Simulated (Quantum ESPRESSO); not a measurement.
# Al L₃ ELNES/XANES of AlCl3 (C2/m) from DFT, part 2 of 4

Aim: the near-edge shape at the Al L₃ edge of AlCl3 (C2/m), and what the core hole does to it.

Quantum ESPRESSO 7.5; X-ray absorption near-edge structure, plane-wave PAW LDA, one-electron final states by a Lanczos continued fraction.

So far. Step 2 (Ground state of the crystal): The mesh shows a gap of 5.06 eV, so the hole is first treated in a charged cell, without the excited electron. Step 3 (Spectrum without a core hole, Al atom 7): Main maxima below 24 eV (height): 0.6 eV (1.28), 3.2 eV (1.79), 4.4 eV (1.67), 7.2 eV (1.26), 14.4 eV (1.04) and 17.8 eV (1.04). At an L edge the dipole rule allows s and d final states: the first features are the absorber's empty s states, and d weight takes over some eV higher.

## 6. The atom with a core hole

Level of this step: all-electron atom with a core hole and its PAW potential, LDA, scalar-relativistic (Quantum ESPRESSO).

The frozen core must hold the hole, so the absorber gets a data set of its own.

File Al.lda-n-kjpaw-2pch.ld1.in:

```
&input
   title='Al', zed=13., rel=1, iswitch=3, dft='PZ',
   config='1s2 2s2 2p5 3s2 3p2 3d-1'
/
&inputp
   file_pseudopw='Al.lda-n-kjpaw-2pch.UPF', author='',
   lpaw=.true.,
   pseudotype=3,
   lloc=-1,
   rcloc=1.9,
   which_augfun='PSQ',
   rmatch_augfun_nc=.true.,
   nlcc=.true.,
   new_core_ps=.true.,
   rcore=1.8,
   tm=.true.,
   zval=4,
   lgipaw_reconstruction=.true., use_paw_as_gipaw=.true.
/
6
3S  1  0  2.00  0.00  1.70  1.90  0.0
3S  1  0  0.00  6.00  1.70  1.90  0.0
3P  2  1  2.00  0.00  1.70  2.00  0.0
3P  2  1  0.00  3.50  1.70  2.00  0.0
3D  3  2  0.00  0.10  1.70  1.90  0.0
3D  3  2  0.00  0.30  1.70  1.90  0.0
```

The run is started by

```
ld1.x < Al.lda-n-kjpaw-2pch.ld1.in > Al.lda-n-kjpaw-2pch.ld1.out
```

What it wrote:

```text
     [... banner and references ...]
PAW data will be used for GIPAW calculation
     --------------------------- All-electron run ----------------------------

     Al
     scalar relativistic calculation

     atomic number is 13.00
     dft =PZ   lsd =0 sic =0 latt =0  beta=0.20 tr2=1.0E-14
     Exchange-correlation= PZ
                           (   1   1   0   0   0   0   0)
     mesh =1135 r(mesh) = 100.48924 a.u. xmin = -7.00 dx = 0.01250
     1 Ry =  13.60569312 eV, c = 137.03599908

     n l     nl                  e(Ry)          e(Ha)          e(eV)
     1 0     1S 1( 2.00)      -112.4672       -56.2336     -1530.1947
     2 0     2S 1( 2.00)        -9.1516        -4.5758      -124.5135
     2 1     2P 1( 5.00)        -6.4308        -3.2154       -87.4949
[...]
final scf error:  2.8E-15 reached in  17 iterations

     Etot =    -478.008150 Ry,    -239.004075 Ha,   -6503.632199 eV

     Ekin =     478.408943 Ry,     239.204472 Ha,    6509.085272 eV
     Encl =   -1134.140170 Ry,    -567.070085 Ha,  -15430.763117 eV
     Eh   =     211.247733 Ry,     105.623867 Ha,    2874.171832 eV
     Exc  =     -33.524656 Ry,     -16.762328 Ha,    -456.126185 eV

     normalization and overlap integrals

     s(1S/1S) =  1.000000  <r> =   0.1206  <r2> =    0.0196  r(max) =   0.0789
     s(1S/2S) = -0.000673
     s(1S/3S) = -0.000196
     s(2S/2S) =  1.000000  <r> =   0.6113  <r2> =    0.4462  r(max) =   0.4892
     s(2S/3S) = -0.000098
     s(2P/2P) =  1.000000  <r> =   0.5750  <r2> =    0.4162  r(max) =   0.4158
     s(2P/3P) = -0.000066
     s(3S/3S) =  1.000000  <r> =   2.2524  <r2> =    5.9151  r(max) =   1.8637
     s(3P/3P) =  1.000000  <r> =   2.8447  <r2> =    9.7170  r(max) =   2.2201

[...]
final scf error:  2.8E-15 reached in  17 iterations

     Etot =    -478.008150 Ry,    -239.004075 Ha,   -6503.632199 eV

     Ekin =     478.408943 Ry,     239.204472 Ha,    6509.085272 eV
     Encl =   -1134.140170 Ry,    -567.070085 Ha,  -15430.763117 eV
     Eh   =     211.247733 Ry,     105.623867 Ha,    2874.171832 eV
     Exc  =     -33.524656 Ry,     -16.762328 Ha,    -456.126185 eV

     normalization and overlap integrals

     s(1S/1S) =  1.000000  <r> =   0.1206  <r2> =    0.0196  r(max) =   0.0789
     s(1S/2S) = -0.000673
     s(1S/3S) = -0.000196
     s(2S/2S) =  1.000000  <r> =   0.6113  <r2> =    0.4462  r(max) =   0.4892
     s(2S/3S) = -0.000098
     s(2P/2P) =  1.000000  <r> =   0.5750  <r2> =    0.4162  r(max) =   0.4158
     s(2P/3P) = -0.000066
     s(3S/3S) =  1.000000  <r> =   2.2524  <r2> =    5.9151  r(max) =   1.8637
     s(3P/3P) =  1.000000  <r> =   2.8447  <r2> =    9.7170  r(max) =   2.2201

     ------------------------ End of All-electron run ------------------------

     ---------------------- Testing the pseudopotential ----------------------

     Al
     scalar relativistic calculation

     atomic number is 13.00   valence charge is  4.00
     dft = SLA  PZ   NOGX NOGC   lsd =0 sic =0 latt =0  beta=0.20 tr2=1.0E-14
     mesh =1135 r(mesh) = 100.48924 xmin = -7.00 dx = 0.01250

     n l     nl             e AE (Ry)        e PS (Ry)    De AE-PS (Ry)
     1 0     3S   1( 2.00)       -0.75520       -0.75521        0.00000
     2 1     3P   1( 2.00)       -0.30799       -0.30799        0.00000

     eps = 8.7E-16  iter =  3

     Etot =    -478.008150 Ry,    -239.004075 Ha,   -6503.632199 eV
     Etotps =   -38.374998 Ry,     -19.187499 Ha,    -522.118445 eV

     Ekin =      10.047449 Ry,       5.023724 Ha,     136.702502 eV
     Encl =     -20.612957 Ry,     -10.306479 Ha,    -280.453569 eV
     Ehrt =       5.715166 Ry,       2.857583 Ha,      77.758794 eV
     Ecxc =     -33.524655 Ry,     -16.762328 Ha,    -456.126171 eV
     (Ecc =      -0.480616 Ry,      -0.240308 Ha,      -6.539108 eV)

     ---------------------- End of pseudopotential test ----------------------
```

Wall time 0.8 s (1 MPI rank of Intel Xeon Platinum 8375C at 2.90GHz (Ice Lake), shared host); peak memory 0.13 GiB.

## 7. Cell with FCH, Al atom 7

The holes are 5.9 Å apart. The excited electron is left out and a uniform background balances the charge.

File scf.in:

```
&control
   calculation='scf', prefix='x', pseudo_dir='../pp', outdir='tmp', tprnfor=.true.
/
&system
   ibrav=0, nat=8, ntyp=3, nbnd=28
   ecutwfc=46, ecutrho=260
   occupations='fixed'
   tot_charge=1
/
&electrons
   conv_thr=8.0e-08, electron_maxstep=120
   mixing_beta=0.5
/
ATOMIC_SPECIES
Cl 1.0 Cl.lda-nl-kjpaw.UPF
Al0 1.0 Al.lda-n-kjpaw-2pch.UPF
Al 1.0 Al.lda-n-kjpaw.UPF
CELL_PARAMETERS angstrom
  2.95700000 -5.11700000 0.00000000
  2.95700000 5.11700000 0.00000000
  -1.92533108 0.00000000 5.83875023
ATOMIC_POSITIONS crystal
Cl   0.78530000 0.78530000 0.77370000
Cl   0.21470000 0.21470000 0.22630000
Cl   0.42689000 0.06951000 0.77520000
Cl   0.93049000 0.57311000 0.22480000
Cl   0.57311000 0.93049000 0.22480000
Cl   0.06951000 0.42689000 0.77520000
Al0  0.16620000 0.83380000 0.00000000
Al   0.83380000 0.16620000 0.00000000
K_POINTS automatic
4 4 3 0 0 0
```

The run is started by

```
OMP_NUM_THREADS=1 mpirun --oversubscribe --bind-to none -np 4 pw.x -nk 4 -in scf.in > scf.out
```

What it wrote:

```text
     [... banner and references ...]
[banner, memory and clock lines left out]
using ibrav=0 with symmetry is DISCOURAGED, use correct ibrav instead

     G-vector sticks info

     bravais-lattice index     =            0
     lattice parameter (alat)  =      11.1682  a.u.
     unit-cell volume          =    1192.3760 (a.u.)^3
     number of atoms/cell      =            8
     number of atomic types    =            3
     number of electrons       =        48.00
     number of Kohn-Sham states=           28
     kinetic-energy cutoff     =      46.0000  Ry
     charge density cutoff     =     260.0000  Ry
     scf convergence threshold =      8.0E-08
     mixing beta               =       0.5000
     number of iterations used =            8  plain     mixing
     Exchange-correlation= SLA  PZ   NOGX NOGC
                           (   1   1   0   0   0   0   0)

     celldm(1)=  11.168192  celldm(2)=   0.000000  celldm(3)=   0.000000
     celldm(4)=   0.000000  celldm(5)=   0.000000  celldm(6)=   0.000000

     crystal axes: (cart. coord. in units of alat)
               a(1) = (   0.500342  -0.865828   0.000000 )
               a(2) = (   0.500342   0.865828   0.000000 )
               a(3) = (  -0.325778   0.000000   0.987952 )

     reciprocal axes: (cart. coord. in units 2 pi/alat)
               b(1) = (  0.999316 -0.577482  0.329525 )
               b(2) = (  0.999316  0.577482  0.329525 )
               b(3) = ( -0.000000  0.000000  1.012195 )

     PseudoPot. #1 for Cl:     Pseudo is Projector augmented-wave + core cor, Zval =  7.0

     PseudoPot. #2 for Al:     Pseudo is Projector augmented-wave + core cor, Zval =  4.0

[...]
iteration #  8     ecut=    46.00 Ry     beta= 0.50
     Davidson diagonalization with overlap
     ethr =  1.63E-09,  avg # of iterations =  2.1

     total energy              =    -537.35004097 Ry
     estimated scf accuracy    <       0.00000022 Ry

     iteration #  9     ecut=    46.00 Ry     beta= 0.50
     Davidson diagonalization with overlap
     ethr =  4.68E-10,  avg # of iterations =  2.0

     End of self-consistent calculation

          k = 0.0000 0.0000 0.0000 (  6253 PWs)   bands (ev):

   -13.0541 -11.6658 -11.5273 -11.5145 -11.1586 -11.1467  -4.7496  -2.8344
    -2.1538  -1.9968  -1.8869  -1.2780  -1.1596   0.0180   0.3981   0.4984
     0.5993   0.9500   0.9844   1.5971   1.6823   1.7098   1.7281   1.8210
     5.5269   7.4060   8.1724   8.6747

     [... bands of 16 further k-points ...]

     highest occupied, lowest unoccupied level (ev):     2.0185    5.5269

!    total energy              =    -537.35004097 Ry
     total all-electron energy =     -6485.758832 Ry
     estimated scf accuracy    <       0.00000002 Ry

     The total energy is the sum of the following terms:
     one-electron contribution =     -27.39880701 Ry
     hartree contribution      =      37.00583417 Ry
     xc contribution           =     -45.84360560 Ry
     ewald contribution        =    -156.75355197 Ry
     one-center paw contrib.   =    -344.35991055 Ry

     convergence has been achieved in   9 iterations

     Forces acting on atoms (cartesian axes, Ry/au):

     atom    1 type  1   force =     0.01039673   -0.02850803    0.01338988
     atom    2 type  1   force =    -0.01039673   -0.02850803   -0.01338988
     atom    3 type  1   force =    -0.03028492    0.00450835    0.01396323
[...]
atom    7 type  2   force =    -0.00000000   -0.00143446   -0.00000000
     atom    8 type  3   force =    -0.00000000    0.00202928    0.00000000

     Total force =     0.081827     Total SCF correction =     0.000564

     XML data file, charge density, pseudopotentials, collected wavefunctions
```

The job ended after 22 s (4 MPI ranks; peak memory 0.2 GiB; 88 s of CPU time).

Energy with the hole: -88243.244 eV, cores included.

(Part 2 of 4 ends here.)

[Banner, clock and machine lines of the logs are left out without a mark of their own.]

[Logs are printed without paths, hosts, clocks, repeated set-up lines and the standing remarks that a program may print on its own settings, such as how far it seeks lower states.]

[Hosts, paths, dates, database ids (printed as entryN), source tags and the programs' standing remarks are cut or masked in the printed files.]

[Lists of maxima count a maximum above −3 eV only where it reaches 4 % of the highest in the window and stands out from its surroundings by 2 % of it (1.5 % where it reaches 55 %); shoulders and weaker maxima are passed over, and of the rest the first, up to two pre-edge ones and the few strongest are named.]
